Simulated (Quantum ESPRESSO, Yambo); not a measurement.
# Excitons of TePb (Fm-3m): kernels and approximations, part 2 of 3

Aim: the absorption spectrum of TePb (Fm-3m) with electron-hole interaction, and what each part of the kernel does.

Quantum ESPRESSO 7.5 and Yambo 5.3.0; PBE and many-body steps on it, plane waves. Known limits of the many-body steps: not at the basis limit; exchange with frozen shells missing; mesh may overstate the screening; no spin-orbit coupling; coarse k mesh; bindings not settled in the k mesh.

So far. Step 4 (Screening and self-energy, 4×4×4 mesh, 168 bands …): The gap on the mesh goes from 0.74 eV to 1.10 eV, a correction of +0.36 eV. Step 5 (Excitons): The lowest state lies at 1.063 eV, 0.035 eV under the direct gap.

### 6. Levels from G0W0

This step: Bethe-Salpeter equation on PBE with G0W0 levels, plane waves, norm-conserving pseudopotentials.

bse4.in reads:

```
optics
bss
bse
em1s
dipoles
rim_cut
RandQpts= 1000000
RandGvec= 1 RL
Chimod= "HARTREE"
BSKmod= "SEX"
BSEmod= "resonant"
BSSmod= "d"
BSENGexx= 30 Ry
BSENGBlk= 6 Ry
% BSEQptR
 1 | 1 |
%
% BSEBands
 13 | 21 |
%
% BEnRange
 0 | 5 | eV
%
% BDmRange
 0.1 | 0.1 | eV
%
BEnSteps= 101
% BLongDir
 1 | 0 | 0 |
%
% BndsRnXs
 1 | 86 |
%
NGsBlkXs= 6 Ry
% LongDrXs
 1 | 1 | 1 |
%
KfnQPdb= "E < ./gw1/ndb.QP"
WRbsWF
```

On the command line:

```sh
$ OMP_NUM_THREADS=1 mpirun -n 4 yambo -F bse4.in -J bse4,bse3_W -C bse4 > bse4.log
```

The log of the run:

```text
 Yambo, version 5.3.0

 [02] CORE Variables Setup
 =========================

  [... cell, symmetries and grids as in the set-up ...]

  [02.05] Energies & Occupations
  ==============================

  [X] === General ===
  [X] Electronic Temperature                        :  0.000000  0.000000 [eV K]
  [X] Bosonic    Temperature                        :  0.000000  0.000000 [eV K]
  [X] Finite Temperature mode                       : no
  [X] El. density                                   :  0.44471E+24 [cm-3]
  [X] Fermi Level                                   :  9.034842 [eV]

  [X] === Gaps and Widths ===
  [X] Conduction Band Min                           :  0.735770 [eV]
  [X] Valence Band Max                              :  0.000000 [eV]
  [X] Filled Bands                                  :  15
  [X] Empty Bands                                   :   16  168
  [X] Direct Gap                                    :  0.735770 [eV]
  [X] Direct Gap localized at k                     :  3
  [X] Indirect Gap                                  :  0.735770 [eV]
  [X] Indirect Gap between kpts                     :  3  3
  [X] Last valence band width                       :  2.796853 [eV]
  [X] 1st conduction band width                     :  3.364626 [eV]

 [03] Transferred momenta grid and indexing
 ==========================================

 IBZ Q-points                                      :   8
 BZ  Q-points                                      :   64

 K/Q-points units:
 rlu = crystal or reduced units; cc = cartesian coordinates; iku = interal k-units

 Q [1]          [rlu]:  0.000000  0.000000  0.000000
 Q [2]          [rlu]:  0.12654E-17  0.12654E-17  0.25000
 Q [3]          [rlu]: -0.25308E-17 -0.25308E-17 -0.50000
[...]
[K+QP] === Gaps and Widths ===
  [K+QP] Conduction Band Min                        :  1.098008 [eV]
  [K+QP] Valence Band Max                           :  0.000000 [eV]
  [K+QP] Filled Bands                               :  15
  [K+QP] Empty Bands                                :   16  168
  [K+QP] Direct Gap                                 :  1.098008 [eV]
  [K+QP] Direct Gap localized at k                  :  3
  [K+QP] Indirect Gap                               :  1.098008 [eV]
  [K+QP] Indirect Gap between kpts                  :  3  3
  [K+QP] Last valence band width                    :  2.982287 [eV]
  [K+QP] 1st conduction band width                  :  3.295439 [eV]

  [coarse-grid] Minimum Bare Gap        [ev]:  0.735770
  [coarse-grid] Minimum Gap Correction  [ev]:  0.362238

  Eqp @ K [1]
  -36.38281 -36.38281 -36.37809 -36.37809 -36.37809 -16.89660 -16.89660 -16.88967
  -16.88967 -16.88967 -12.20475  -5.78890  -1.52171  -1.52175  -1.52170   4.39345
   4.393417  4.393306  6.739854  6.739653  6.739660  8.397924  8.511720  8.973636
[...]
Eqp @ K [2]
[...]
Eqp @ K [3]
[...]
Eqp @ K [4]
[...]
Eqp @ K [5]
[...]
[... 2 further k-points ...]
  Eqp @ K [8]
[...]
5.72056   5.72044   7.39308   7.39287  12.20491  12.22365  12.83479  13.18048
   13.18048  15.50111  16.77180  17.80850  17.88757  17.88757  18.93144  19.38378

 [06] Dipoles
 ============

  [06.01] Setup: observables and procedures
  =========================================

  [WARNING] [r,Vnl^pseudo] included in position and velocity dipoles.

  [WARNING] In case H contains other non local terms, these are neglected

 [07] Static Dielectric Matrix
 =============================

    [08.01.05.02] Main kernel loop
    ==============================

    [08.01.05.03] Wave-Function Phases
    ==================================

    [BSE] WF phases found       :  48.03241 [o/o]

   [08.01.06] BSE solver(s) @q1
   ============================

   [08.01.07] Diago Solver @q1
   ===========================

 [11] Game Over & Game summary
```

Numbers from this step:

```yaml
transitions_in_the_window: 1152
direct_gap_of_the_transition_levels: 1.098 eV
lowest_state: 1.063 eV
first_strong_exciton_over_a_fiftieth_of_the_strongest_listed: 1.066 eV
binding_of_the_lowest_state_below_the_direct_gap: 0.03454 eV
coulomb_term_of_one_mesh_cell: 0.06610 eV
```

The binding is 0.52 times the screened Coulomb term of one mesh cell (0.07 eV), so it is not shown settled.

The lowest state lies at 1.063 eV, 0.035 eV under the direct gap.

The program warns that the window of bands cuts a degenerate level, which breaks the symmetry of states and spectrum.

### 7. Triplet (no exchange term)

This step: Bethe-Salpeter equation on PBE with a scissors shift, plane waves, norm-conserving pseudopotentials.

bse5.in, as its differences from bse4.in of step 6:

```diff
@@ -12,3 +12,3 @@
 BSSmod= "d"
-BSENGexx= 30 Ry
+BSENGexx= 1 RL
 BSENGBlk= 6 Ry
@@ -37,3 +37,5 @@
 %
-KfnQPdb= "E < ./gw1/ndb.QP"
+% KfnQP_E
+ 0.362 | 1.0 | 1.0 |
+%
 WRbsWF
```

On the command line:

```sh
$ OMP_NUM_THREADS=1 mpirun -n 4 yambo -F bse5.in -J bse5,bse3_W -C bse5 > bse5.log
```

The log of the run:

```text
 Yambo, version 5.3.0

 [02] CORE Variables Setup
 =========================

  [... cell, symmetries and grids as in the set-up ...]

  [02.05] Energies & Occupations
  ==============================

  [X] === General ===
  [X] Electronic Temperature                        :  0.000000  0.000000 [eV K]
  [X] Bosonic    Temperature                        :  0.000000  0.000000 [eV K]
  [X] Finite Temperature mode                       : no
  [X] El. density                                   :  0.44471E+24 [cm-3]
  [X] Fermi Level                                   :  9.034842 [eV]

  [X] === Gaps and Widths ===
  [X] Conduction Band Min                           :  0.735770 [eV]
  [X] Valence Band Max                              :  0.000000 [eV]
  [X] Filled Bands                                  :  15
  [X] Empty Bands                                   :   16  168
  [X] Direct Gap                                    :  0.735770 [eV]
  [X] Direct Gap localized at k                     :  3
  [X] Indirect Gap                                  :  0.735770 [eV]
  [X] Indirect Gap between kpts                     :  3  3
  [X] Last valence band width                       :  2.796853 [eV]
  [X] 1st conduction band width                     :  3.364626 [eV]

 [03] Transferred momenta grid and indexing
 ==========================================

 IBZ Q-points                                      :   8
 BZ  Q-points                                      :   64

 K/Q-points units:
 rlu = crystal or reduced units; cc = cartesian coordinates; iku = interal k-units

 Q [1]          [rlu]:  0.000000  0.000000  0.000000
 Q [2]          [rlu]:  0.12654E-17  0.12654E-17  0.25000
 Q [3]          [rlu]: -0.25308E-17 -0.25308E-17 -0.50000
[...]
[K+QP] === Gaps and Widths ===
  [K+QP] Conduction Band Min                        :  1.097770 [eV]
  [K+QP] Valence Band Max                           :  0.000000 [eV]
  [K+QP] Filled Bands                               :  15
  [K+QP] Empty Bands                                :   16  168
  [K+QP] Direct Gap                                 :  1.097770 [eV]
  [K+QP] Direct Gap localized at k                  :  3
  [K+QP] Indirect Gap                               :  1.097770 [eV]
  [K+QP] Indirect Gap between kpts                  :  3  3
  [K+QP] Last valence band width                    :  2.796853 [eV]
  [K+QP] 1st conduction band width                  :  3.364626 [eV]

  [coarse-grid] Minimum Bare Gap        [ev]:  0.735770
  [coarse-grid] Minimum Gap Correction  [ev]:  0.362000

  Eqp @ K [1]
  -36.20163 -36.20163 -36.19691 -36.19691 -36.19691 -16.71541 -16.71541 -16.70849
  -16.70849 -16.70849 -12.02356  -5.60772  -1.34053  -1.34053  -1.34053   4.46240
   4.462397  4.462397  6.186607  6.186607  6.186607  7.844872  7.958667  8.420583
[...]
Eqp @ K [2]
[...]
Eqp @ K [3]
[...]
Eqp @ K [4]
[...]
Eqp @ K [5]
[...]
[... 2 further k-points ...]
  Eqp @ K [8]
[...]
5.60399   5.60399   7.23716   7.23716  11.59890  11.61763  12.22878  12.57447
   12.57447  14.89510  16.16579  17.20249  17.28155  17.28155  18.32543  18.77776

 [06] Dipoles
 ============

  [06.01] Setup: observables and procedures
  =========================================

  [WARNING] [r,Vnl^pseudo] included in position and velocity dipoles.

  [WARNING] In case H contains other non local terms, these are neglected

 [07] Static Dielectric Matrix
 =============================

    [08.01.05.02] Main kernel loop
    ==============================

    [08.01.05.03] Wave-Function Phases
    ==================================

    [BSE] WF phases found       :  48.03241 [o/o]

   [08.01.06] BSE solver(s) @q1
   ============================

   [08.01.07] Diago Solver @q1
   ===========================

 [11] Game Over & Game summary
```

The lowest triplet lies at 1.036 eV; without spin-orbit coupling triplets are dark, so no spectrum is read.

The program warns that the window of bands cuts a degenerate level, which breaks the symmetry of states and spectrum.

### 8. Beyond Tamm-Dancoff

bse6.in, as its differences from bse5.in of step 7:

```diff
@@ -10,5 +10,5 @@
 BSKmod= "SEX"
-BSEmod= "resonant"
+BSEmod= "coupling"
 BSSmod= "d"
-BSENGexx= 1 RL
+BSENGexx= 30 Ry
 BSENGBlk= 6 Ry
```

On the command line:

```sh
$ OMP_NUM_THREADS=1 mpirun -n 4 yambo -F bse6.in -J bse6,bse3_W -C bse6 > bse6.log
```

The log of the run:

```text
 Yambo, version 5.3.0

 [02] CORE Variables Setup
 =========================

  [... cell, symmetries and grids as in the set-up ...]

  [02.05] Energies & Occupations
  ==============================

  [X] === General ===
  [X] Electronic Temperature                        :  0.000000  0.000000 [eV K]
  [X] Bosonic    Temperature                        :  0.000000  0.000000 [eV K]
  [X] Finite Temperature mode                       : no
  [X] El. density                                   :  0.44471E+24 [cm-3]
[...]
=========================================

  [WARNING] [r,Vnl^pseudo] included in position and velocity dipoles.

  [WARNING] In case H contains other non local terms, these are neglected

 [07] Static Dielectric Matrix
 =============================

    [08.01.05.02] Main kernel loop
    ==============================

    [08.01.05.03] Wave-Function Phases
    ==================================

    [BSE] WF phases found       :  48.03241 [o/o]

   [08.01.06] BSE solver(s) @q1
   ============================

   [08.01.07] Diago Solver @q1
   ===========================

   [WARNING] Parallel non-herm diag not yet implemented. Switching to LK

 [11] Game Over & Game summary
```

This step gave:

```
transitions in the window                                      : 1152
direct gap of the transition levels                            : 1.098 eV
lowest state                                                   : 1.061 eV
first strong exciton (over a fiftieth of the strongest listed) : 1.063 eV
binding of the lowest state below the direct gap               : 0.03630 eV
Coulomb term of one mesh cell                                  : 0.06610 eV
```

The binding is 0.55 times the screened Coulomb term of one mesh cell (0.07 eV), so it is not shown settled.

The lowest state lies at 1.061 eV, 0.036 eV under the direct gap.

The ε₂ has structure finer than the step of the table below, so its rows give means over 0.2 eV, whole bins alone (the curve runs from 0 to 5 eV). Peaks (eV: height): BSE 1.55: 102, 1.90: 66.7, 2.35: 75.2; no electron-hole interaction 1.65: 95.9, 2.00: 57.6, 2.40: 70.7.

Field along x; broadening 0.1 eV; transition window only. Limits: finite bands, cutoff and mesh; exchange with frozen shells missing; mesh may overstate the screening; no spin-orbit coupling; exciton not shown settled in the k mesh. The ε₂ by photon energy; means over each step:

| photon energy (eV) | BSE | no electron-hole interaction |
| --- | --- | --- |
| 0.2 | 0.470 | 0.387 |
| 0.4 | 1.06 | 0.864 |
| 0.6 | 2.05 | 1.61 |
| 0.8 | 4.58 | 3.32 |
| 1.0 | 15.4 | 10.8 |
| 1.2 | 15.8 | 13.7 |
| 1.4 | 34.7 | 20.2 |
| 1.6 | 84.2 | 74.2 |
| 1.8 | 48.5 | 44.7 |
| 2.0 | 49.2 | 48.4 |
| 2.2 | 41.4 | 30.2 |
| 2.4 | 63.0 | 62.6 |
| 2.6 | 34.4 | 50.8 |
| 2.8 | 19.7 | 37.7 |
| 3.0 | 17.0 | 21.9 |
| 3.2 | 13.2 | 25.1 |
| 3.4 | 8.23 | 13.0 |
| 3.6 | 6.90 | 10.3 |
| 3.8 | 4.25 | 7.12 |
| 4.0 | 5.31 | 8.75 |
| 4.2 | 2.80 | 4.46 |
| 4.4 | 2.06 | 4.05 |
| 4.6 | 0.958 | 1.60 |
| 4.8 | 0.716 | 1.01 |

The program warns that the window of bands cuts a degenerate level, which breaks the symmetry of states and spectrum.

### 9. Finite momentum (q 2)

bse7.in reads:

```
optics
bss
bse
em1s
dipoles
rim_cut
RandQpts= 1000000
RandGvec= 1 RL
Chimod= "HARTREE"
BSKmod= "SEX"
BSEmod= "resonant"
BSSmod= "d"
BSENGexx= 30 Ry
BSENGBlk= 6 Ry
% BSEQptR
 2 | 2 |
%
% BSEBands
 13 | 21 |
%
% BEnRange
 0 | 4 | eV
%
% BDmRange
 0.1 | 0.1 | eV
%
BEnSteps= 81
% BLongDir
 1 | 0 | 0 |
%
% BndsRnXs
 1 | 86 |
%
NGsBlkXs= 6 Ry
% LongDrXs
 1 | 1 | 1 |
%
% KfnQP_E
 0.362 | 1.0 | 1.0 |
%
WRbsWF
```

On the command line:

```sh
$ OMP_NUM_THREADS=1 mpirun -n 4 yambo -F bse7.in -J bse7,bse3_W -C bse7 > bse7.log
```

The log of the run:

```text
 Yambo, version 5.3.0

 [02] CORE Variables Setup
 =========================

  [... cell, symmetries and grids as in the set-up ...]

  [02.05] Energies & Occupations
  ==============================

  [X] === General ===
  [X] Electronic Temperature                        :  0.000000  0.000000 [eV K]
  [X] Bosonic    Temperature                        :  0.000000  0.000000 [eV K]
  [X] Finite Temperature mode                       : no
  [X] El. density                                   :  0.44471E+24 [cm-3]
[...]
[06] Dipoles
 ============

  [06.01] Setup: observables and procedures
  =========================================

  [WARNING] [r,Vnl^pseudo] included in position and velocity dipoles.

  [WARNING] In case H contains other non local terms, these are neglected

 [07] Static Dielectric Matrix
 =============================

    [08.01.05.02] Main kernel loop
    ==============================

    [08.01.05.03] Wave-Function Phases
    ==================================

    [BSE] WF phases found       :  48.03241 [o/o]

   [08.01.06] BSE solver(s) @q2
   ============================

   [08.01.07] Diago Solver @q2
   ===========================

 [11] Game Over & Game summary
```

Numbers from this step:

| Item | Value |
| --- | --- |
| transitions in the window | 1152 |
| lowest state | 1.717 eV |
| first strong exciton (over a fiftieth of the strongest listed) | 1.717 eV |

The lowest state lies at 1.717 eV.

Longitudinal response along q; broadening 0.1 eV; transition window only; momentum transfer q number 2. Limits: finite bands, cutoff and mesh; exchange with frozen shells missing; mesh may overstate the screening; no spin-orbit coupling; exciton not shown settled in the k mesh. The ε₂ by photon energy; read off at these points:

| photon energy (eV) | BSE | no electron-hole interaction |
| --- | --- | --- |
| 0.00 | 0.125 | 0.104 |
| 0.15 | 0.137 | 0.114 |
| 0.30 | 0.150 | 0.124 |
| 0.40 | 0.161 | 0.132 |
| 0.55 | 0.179 | 0.145 |
| 0.70 | 0.202 | 0.161 |
| 0.85 | 0.229 | 0.181 |
| 0.95 | 0.252 | 0.196 |
| 1.10 | 0.295 | 0.225 |
| 1.25 | 0.359 | 0.265 |
| 1.40 | 0.472 | 0.328 |
| 1.50 | 0.627 | 0.404 |
| 1.65 | 1.39 | 0.732 |
| 1.80 | 1.38 | 1.08 |
| 1.95 | 0.977 | 0.695 |
| 2.05 | 1.06 | 0.716 |
| 2.20 | 1.50 | 0.930 |
| 2.35 | 2.85 | 1.53 |
| 2.50 | 6.07 | 3.28 |
| 2.60 | 10.5 | 5.03 |
| 2.65 | 12.7 | 7.02 |
| 2.75 | 9.87 | 7.68 |
| 2.90 | 11.4 | 5.88 |
| 3.05 | 16.0 | 8.81 |
| 3.15 | 14.8 | 11.0 |
| 3.30 | 18.6 | 12.0 |
| 3.45 | 20.5 | 12.5 |
| 3.60 | 21.4 | 14.3 |
| 3.70 | 27.9 | 15.9 |
| 3.80 | 38.7 | 21.5 |
| 3.85 | 36.7 | 27.5 |
| 4.00 | 27.6 | 29.5 |

The program warns that the window of bands cuts a degenerate level, which breaks the symmetry of states and spectrum.

### 10. Finite momentum (q 3)

bse8.in, as its differences from bse7.in of step 9:

```diff
@@ -15,3 +15,3 @@
 % BSEQptR
- 2 | 2 |
+ 3 | 3 |
 %
```

On the command line:

```sh
$ OMP_NUM_THREADS=1 mpirun -n 4 yambo -F bse8.in -J bse8,bse3_W -C bse8 > bse8.log
```

The log of the run:

```text
 Yambo, version 5.3.0

 [02] CORE Variables Setup
 =========================

  [... cell, symmetries and grids as in the set-up ...]

  [02.05] Energies & Occupations
  ==============================

  [X] === General ===
  [X] Electronic Temperature                        :  0.000000  0.000000 [eV K]
  [X] Bosonic    Temperature                        :  0.000000  0.000000 [eV K]
  [X] Finite Temperature mode                       : no
  [X] El. density                                   :  0.44471E+24 [cm-3]
[...]
[06] Dipoles
 ============

  [06.01] Setup: observables and procedures
  =========================================

  [WARNING] [r,Vnl^pseudo] included in position and velocity dipoles.

  [WARNING] In case H contains other non local terms, these are neglected

 [07] Static Dielectric Matrix
 =============================

    [08.01.05.02] Main kernel loop
    ==============================

    [08.01.05.03] Wave-Function Phases
    ==================================

    [BSE] WF phases found       :  48.03241 [o/o]

   [08.01.06] BSE solver(s) @q3
   ============================

   [08.01.07] Diago Solver @q3
   ===========================

 [11] Game Over & Game summary
```

This step gave:

| Property | Result |
| --- | --- |
| transitions in the window | 1152 |
| lowest state | 2.349 eV |
| first strong exciton (over a fiftieth of the strongest listed) | 2.350 eV |

The lowest state lies at 2.349 eV.

Longitudinal response along q; broadening 0.1 eV; transition window only; momentum transfer q number 3. Limits: finite bands, cutoff and mesh; exchange with frozen shells missing; mesh may overstate the screening; no spin-orbit coupling; exciton not shown settled in the k mesh. Table of ε₂ by photon energy; read off at these points:

| photon energy (eV) | BSE | no electron-hole interaction |
| --- | --- | --- |
| 0.00 | 0.0246 | 0.0228 |
| 0.20 | 0.0267 | 0.0247 |
| 0.40 | 0.0291 | 0.0268 |
| 0.60 | 0.0319 | 0.0292 |
| 0.80 | 0.0352 | 0.0320 |
| 1.00 | 0.0392 | 0.0354 |
| 1.20 | 0.0441 | 0.0394 |
| 1.40 | 0.0502 | 0.0443 |
| 1.60 | 0.0584 | 0.0506 |
| 1.80 | 0.0703 | 0.0591 |
| 2.00 | 0.0906 | 0.0721 |
| 2.20 | 0.142 | 0.0992 |
| 2.40 | 0.386 | 0.205 |
| 2.60 | 0.371 | 0.241 |
| 2.80 | 0.373 | 0.277 |
| 3.00 | 0.750 | 0.676 |
| 3.10 | 0.925 | 0.713 |
| 3.20 | 0.693 | 0.659 |
| 3.40 | 0.775 | 0.416 |
| 3.60 | 1.16 | 0.680 |
| 3.80 | 1.36 | 0.927 |
| 4.00 | 2.68 | 2.26 |

The program warns that the window of bands cuts a degenerate level, which breaks the symmetry of states and spectrum.

### 11. RPA with local fields (no direct term)

bse9.in reads:

```
optics
bss
bse
em1s
dipoles
rim_cut
RandQpts= 1000000
RandGvec= 1 RL
Chimod= "HARTREE"
BSKmod= "HARTREE"
BSEmod= "resonant"
BSSmod= "h"
BSENGexx= 30 Ry
BSENGBlk= 6 Ry
% BSEQptR
 1 | 1 |
%
% BSEBands
 13 | 22 |
%
% BEnRange
 0 | 6 | eV
%
% BDmRange
 0.1 | 0.1 | eV
%
BEnSteps= 121
% BLongDir
 1 | 0 | 0 |
%
% BndsRnXs
 1 | 86 |
%
NGsBlkXs= 6 Ry
% LongDrXs
 1 | 1 | 1 |
%
% KfnQP_E
 0.362 | 1.0 | 1.0 |
%
BSHayTrs= -0.02
```

On the command line:

```sh
$ OMP_NUM_THREADS=1 mpirun -n 4 yambo -F bse9.in -J bse9,bse3_W -C bse9 > bse9.log
```

The log of the run:

```text
 Yambo, version 5.3.0

 [02] CORE Variables Setup
 =========================

  [... cell, symmetries and grids as in the set-up ...]

  [02.05] Energies & Occupations
  ==============================

  [X] === General ===
  [X] Electronic Temperature                        :  0.000000  0.000000 [eV K]
  [X] Bosonic    Temperature                        :  0.000000  0.000000 [eV K]
  [X] Finite Temperature mode                       : no
  [X] El. density                                   :  0.44471E+24 [cm-3]
[...]
[BSE] Exchange components :  1291

   [08.01.06] Main kernel loop
   ===========================

  [08.02] BSE solver(s) @q1
  =========================

  [08.03] Haydock Solver in the optics basis @q1 using the hermitian scheme
  =========================================================================

  Accuracy (requested)      : -0.020000 [o/o]

  [WARNING] [EPS_extend] Possible inaccuracy in the EPS prolungation

  [WARNING] [EPS_extend] Possible inaccuracy in the EPS prolungation

  [WARNING] [EPS_extend] Possible inaccuracy in the EPS prolungation

  [WARNING] [EPS_extend] Possible inaccuracy in the EPS prolungation
  Iterations                :   43

 [11] Game Over & Game summary
```

Numbers from this step:

```yaml
transitions_in_the_window: 1344
direct_gap_of_the_transition_levels: 1.098 eV
```

[end of part 2 of 3]

[Paths, hosts, dates, memory and timing lines, banners, echoed tables and standing remarks are left out of the program output.]

[Logs are printed without paths, hosts, clocks, repeated set-up lines and the standing remarks that a program may print on its own settings, such as how far it seeks lower states.]

[Runs of the session that timed out or met a known fault of the program may be left out.]

[Hosts, paths, dates, database ids (printed as entryN), source tags and the programs' standing remarks are cut or masked in the printed files.]
